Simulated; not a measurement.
## Magnetic state of GdCo5 from several starts

A self-consistent run ends on one state, which hangs on the start. Several orders of GdCo5 are therefore started and their energies compared.

Main program and level: unnamed code; PBEsol with U = 6 eV on Gd f; plane-wave spin-polarised DFT, collinear, default PAW files, self-consistent single point.

Report form: the programs' logs are mostly left out.

In doubt: warnings of the run leave room for a lower electronic state (step 5), so energies may not be the lowest and differences between runs may mislead.

## Step 1: The starting structure

Symmetry: P6/mmm, No. 191, hexagonal system. The conventional cell has a = 4.960 Å, b = 4.960 Å, c = 3.989 Å, α = 90.00°, β = 90.00°, γ = 120.00°. Nearest to Gd lie 18 Co at 2.86 to 3.18 Å. Nearest to Co lie 8 Co at 2.46 to 2.48 Å and 4 Gd at 3.18 Å. Nearest to Co lie 9 Co at 2.46 to 2.86 Å and 3 Gd at 2.86 Å. Farther neighbours are not listed.

As a file:

```cif
data_structure
_symmetry_space_group_name_H-M 'P 1'
_symmetry_Int_Tables_number 1
_cell_length_a 4.9600
_cell_length_b 4.9600
_cell_length_c 3.9890
_cell_angle_alpha 90.000
_cell_angle_beta 90.000
_cell_angle_gamma 120.000
_cell_volume 84.99
loop_
_atom_site_label
_atom_site_type_symbol
_atom_site_fract_x
_atom_site_fract_y
_atom_site_fract_z
_atom_site_occupancy
Gd1 Gd 0.00000 0.00000 0.00000 1
Co2 Co 0.50000 0.00000 0.50000 1
Co3 Co 0.50000 0.50000 0.50000 1
Co4 Co 0.00000 0.50000 0.50000 1
Co5 Co 0.33333 0.66667 0.00000 1
Co6 Co 0.66667 0.33333 0.00000 1
```

## Step 2: Order 1, typed as ferro ++++++

The first start has every moment pointing the same way.

File input.yaml:

```yaml
crystal:
  lattice:
    - [4.96, 0.0, 0.0]
    - [-2.48, 4.2954860028, 0.0]
    - [0.0, 0.0, 3.989]
  atoms:
    - { symbol: Gd, position: [0.0, 0.0, 0.0], spin: 7.0 }
    - { symbol: Co, position: [0.5, 0.0, 0.5], spin: 2.0 }
    - { symbol: Co, position: [0.5, 0.5, 0.5], spin: 2.0 }
    - { symbol: Co, position: [0.0, 0.5, 0.5], spin: 2.0 }
    - { symbol: Co, position: [0.3333333333, 0.6666666667, 0.0], spin: 2.0 }
    - { symbol: Co, position: [0.6666666667, 0.3333333333, 0.0], spin: 2.0 }
magnetization:
  spin_polarized: true
kpoints:
  mp_grid: { grid: [8, 8, 8] }
hamiltonian:
  xc: pbesol
  hubbard: { sites: [{ species: Gd, l: f, u_eff: 6.0 }] }
scf:
  occupations: { method: fermi_dirac, width: 0.15 }
checkpoint:
  write: ground.run
  compress: false
  write_wavefunctions: false
  write_every: 100000
```

Run with:

```sh
dft run input.yaml --threads 4 --pin off --max-ram 8192MiB --backend cpu --events-out ev --progress --plain --runs-dir out
```

Run time: 37 s. Hardware: 4 threads of Arm Neoverse V2, shared host; peak memory 1 GiB; 2.4 min of CPU time.

Site moment by atom:

| atom | site moment (μB) |
| --- | --- |
| Gd1 | 7.19 |
| Co2 | -1.58 |
| Co3 | -1.58 |
| Co4 | -1.58 |
| Co5 | -1.56 |
| Co6 | -1.56 |

The run ends ferrimagnetic, with moments up to 7.19 μB; some typed moments turned over.

## Step 3: Run 2 (antiferro q=(0,1/2,1/2) +−+−+−+−+−+−)

Wavevectors q are in fractions of the reciprocal vectors of the first cell as typed.

Opposed moments come next; the k mesh has the same density, so that energies compare.

This order needs a doubled cell of 12 atoms.

input.yaml, the sections that differ from step 2:

```yaml
crystal:
  lattice:
    - [4.96, 0.0, 0.0]
    - [-4.96, 8.5909720056, 0.0]
    - [-2.48, 4.2954860028, 3.989]
  atoms:
    - { symbol: Gd, position: [0.0, 0.0, 0.0], spin: 7.0 }
    - { symbol: Gd, position: [0.0, 0.5, 0.0], spin: -7.0 }
    - { symbol: Co, position: [0.5, 0.75, 0.5], spin: 2.0 }
    - { symbol: Co, position: [0.5, 0.25, 0.5], spin: -2.0 }
    - { symbol: Co, position: [0.5, 0.0, 0.5], spin: 2.0 }
    - { symbol: Co, position: [0.5, 0.5, 0.5], spin: -2.0 }
    - { symbol: Co, position: [0.0, 0.0, 0.5], spin: 2.0 }
    - { symbol: Co, position: [0.0, 0.5, 0.5], spin: -2.0 }
    - { symbol: Co, position: [0.3333333333, 0.3333333334, 0.0], spin: 2.0 }
    - { symbol: Co, position: [0.3333333333, 0.8333333333, 0.0], spin: -2.0 }
    - { symbol: Co, position: [0.6666666667, 0.1666666666, 0.0], spin: 2.0 }
    - { symbol: Co, position: [0.6666666667, 0.6666666666, 0.0], spin: -2.0 }
kpoints:
  mp_grid: { grid: [8, 4, 8] }
output:
  write_density: true
  write_potential: true
  elf: true
  volumetric_format: npy
# magnetization, hamiltonian, scf, checkpoint: as in step 2
```

The job ended after 5 min (4 threads; peak memory 3.4 GiB).

Residual by cycle:

cycle, log10 residual and a bar from the least value:
```
        1        1.5 ##############################
        3        1.5 ##############################
        5        0.6 ##########################
        6       -0.2 #####################
        8        0.8 ##########################
       10       -0.9 #################
       12       -0.4 ####################
       14       -2.5 #########
       16       -1.9 #############
       17       -1.7 #############
       19       -2.6 #########
       21       -4.3
```

The run was cut off at its time limit.

After 21 cycles the residual stands at 5.0e-5.

## Step 4: Run 3 (antiferro q=(0,1/2,0) +−+−+−+−+−−+)

This order needs a doubled cell of 12 atoms.

input.yaml, the sections that differ from step 3:

```yaml
crystal:
  lattice:
    - [4.96, 0.0, 0.0]
    - [-4.96, 8.5909720056, 0.0]
    - [0.0, 0.0, 3.989]
  atoms:
    - { symbol: Gd, position: [0.0, 0.0, 0.0], spin: 7.0 }
    - { symbol: Gd, position: [0.0, 0.5, 0.0], spin: -7.0 }
    - { symbol: Co, position: [0.5, 0.0, 0.5], spin: 2.0 }
    - { symbol: Co, position: [0.5, 0.5, 0.5], spin: -2.0 }
    - { symbol: Co, position: [0.5, 0.25, 0.5], spin: 2.0 }
    - { symbol: Co, position: [0.5, 0.75, 0.5], spin: -2.0 }
    - { symbol: Co, position: [0.0, 0.25, 0.5], spin: 2.0 }
    - { symbol: Co, position: [0.0, 0.75, 0.5], spin: -2.0 }
    - { symbol: Co, position: [0.3333333333, 0.3333333334, 0.0], spin: 2.0 }
    - { symbol: Co, position: [0.3333333333, 0.8333333333, 0.0], spin: -2.0 }
    - { symbol: Co, position: [0.6666666667, 0.1666666666, 0.0], spin: -2.0 }
    - { symbol: Co, position: [0.6666666667, 0.6666666666, 0.0], spin: 2.0 }
# magnetization, kpoints, hamiltonian, scf, checkpoint: as in step 3
# output: removed
```

Elapsed: 5 min, on 4 threads; peak memory 3 GiB.

Residual by cycle:

cycle, log10 residual and a bar from the least value:
```
        1        1.5 ##############################
        3        1.6 ##############################
        5        0.4 #################
        7        0.3 ################
        9       -1.2 
       11       -0.7 #####
       14        0.3 ################
       16        0.4 #################
       18       -0.7 #####
       20       -0.3 #########
       22        0.0 #############
       24        1.5 ##############################
```

The run was cut off at its time limit.

After 24 cycles the residual stands at 33.

## Step 5: Start 4: antiferro q=(0,0,1/2) +−+−+−+−−+−+

The density is converged from the given moments; the state reached depends on that start.

The cell is doubled to 12 atoms to hold this order.

input.yaml, the sections that differ from step 4:

```yaml
crystal:
  lattice:
    - [4.96, 0.0, 0.0]
    - [-2.48, 4.2954860028, 0.0]
    - [0.0, 0.0, 7.978]
  atoms:
    - { symbol: Gd, position: [0.0, 0.0, 0.0], spin: 7.0 }
    - { symbol: Gd, position: [0.0, 0.0, 0.5], spin: -7.0 }
    - { symbol: Co, position: [0.5, 0.0, 0.25], spin: 2.0 }
    - { symbol: Co, position: [0.5, 0.0, 0.75], spin: -2.0 }
    - { symbol: Co, position: [0.5, 0.5, 0.25], spin: 2.0 }
    - { symbol: Co, position: [0.5, 0.5, 0.75], spin: -2.0 }
    - { symbol: Co, position: [0.0, 0.5, 0.25], spin: 2.0 }
    - { symbol: Co, position: [0.0, 0.5, 0.75], spin: -2.0 }
    - { symbol: Co, position: [0.3333333333, 0.6666666667, 0.0], spin: -2.0 }
    - { symbol: Co, position: [0.3333333333, 0.6666666667, 0.5], spin: 2.0 }
    - { symbol: Co, position: [0.6666666667, 0.3333333333, 0.0], spin: -2.0 }
    - { symbol: Co, position: [0.6666666667, 0.3333333333, 0.5], spin: 2.0 }
kpoints:
  mp_grid: { grid: [8, 8, 4] }
# magnetization, hamiltonian, scf, checkpoint: as in step 4
```

Elapsed: 3.2 min, on 4 threads; peak memory 1.8 GiB; 12 min of CPU time.

The run ends antiferromagnetic, with moments up to 7.05 μB, 82.2 meV an atom above the first run in free energy.

## Step 6: Start 5: antiferro q=(0,0,1/2) +−+−+−+−+−−+

This order needs a doubled cell of 12 atoms.

Edit input.yaml of step 5 so:

```diff
@@ -14,4 +14,4 @@
     - { symbol: Co, position: [0.0, 0.5, 0.75], spin: -2.0 }
-    - { symbol: Co, position: [0.3333333333, 0.6666666667, 0.0], spin: -2.0 }
-    - { symbol: Co, position: [0.3333333333, 0.6666666667, 0.5], spin: 2.0 }
+    - { symbol: Co, position: [0.3333333333, 0.6666666667, 0.0], spin: 2.0 }
+    - { symbol: Co, position: [0.3333333333, 0.6666666667, 0.5], spin: -2.0 }
     - { symbol: Co, position: [0.6666666667, 0.3333333333, 0.0], spin: -2.0 }
```

Elapsed: 4.9 min, on 4 threads; peak memory 2 GiB.

The run was cut off at its time limit.

The program's message: “Error: SIGTERM received: cancelled by the caller after 29 completed SCF iterations”

## Step 7: Ranking

Lowest of the starts tried; no proof of the ground state; «order kept» is no where a typed moment turned over or fell under 0.15 μB. Ranking, by row:

| typed order | final state | order kept | energy over the lowest (meV an atom) | energy (meV a magnetic atom) | largest moment (μB) | net moment (μB a cell) | atoms |
| --- | --- | --- | --- | --- | --- | --- | --- |
| ferro ++++++ | ferrimagnetic | no | 0 | 0 | 7.189 | 0.018 | 6 |
| antiferro q=(0,0,1/2) +-+-+-+--+-+ | antiferromagnetic | yes | 82.16 | 82.16 | 7.052 | 0 | 12 |

## Step 8: Results

```
lowest state found                : ferrimagnetic (typed ferro ++++++)
largest site moment in that state : 7.19 μB
net moment a cell in that state   : 0.02 μB
next state                        : antiferromagnetic, 82.2 meV a magnetic atom higher
```

**Reading.** Of the runs that finished, the ferrimagnetic state from the start «ferro ++++++» lies lowest, with moments up to 7.19 μB, 82 meV a magnetic atom below the next, an antiferromagnetic state. 1 of 2 starts lost or turned typed moments, so their energies belong to the state reached, not the one typed. Not in the ranking, since the run did not finish: «antiferro q=(0,1/2,1/2) +−+−+−+−+−+−», «antiferro q=(0,1/2,0) +−+−+−+−+−−+» and «antiferro q=(0,0,1/2) +−+−+−+−+−−+». These are free energies at a smearing of 0.15 eV; extrapolated to zero width the step to the next state is 97.3 meV a magnetic atom.

What this leaves open: Only free energies at a smearing of 0.15 eV are compared; with states at the Fermi level the differences shift at zero width. Only 2 distinct end states were reached, which is no proof of the ground state: further patterns and wavevectors are not in the ranking. The cell is a database entry; whether it is the phase that this substance takes at low temperature was not checked, so the results belong to this structure alone. The 4f shell is half filled, so it carries no orbital moment to first order.

[Logs and program files are shortened in this print: banners, set-up blocks, solver, clock and traceback lines can be left out without a mark of their own.]

[Logs are printed without paths, hosts, clocks, repeated set-up lines and the standing remarks that a program may print on its own settings, such as how far it seeks lower states.]

[Hosts, paths, dates, database ids (printed as entryN), source tags and the programs' standing remarks are cut or masked in the printed files.]

[Where a cell is said to come from a database of computed structures, the database is the Materials Project.]
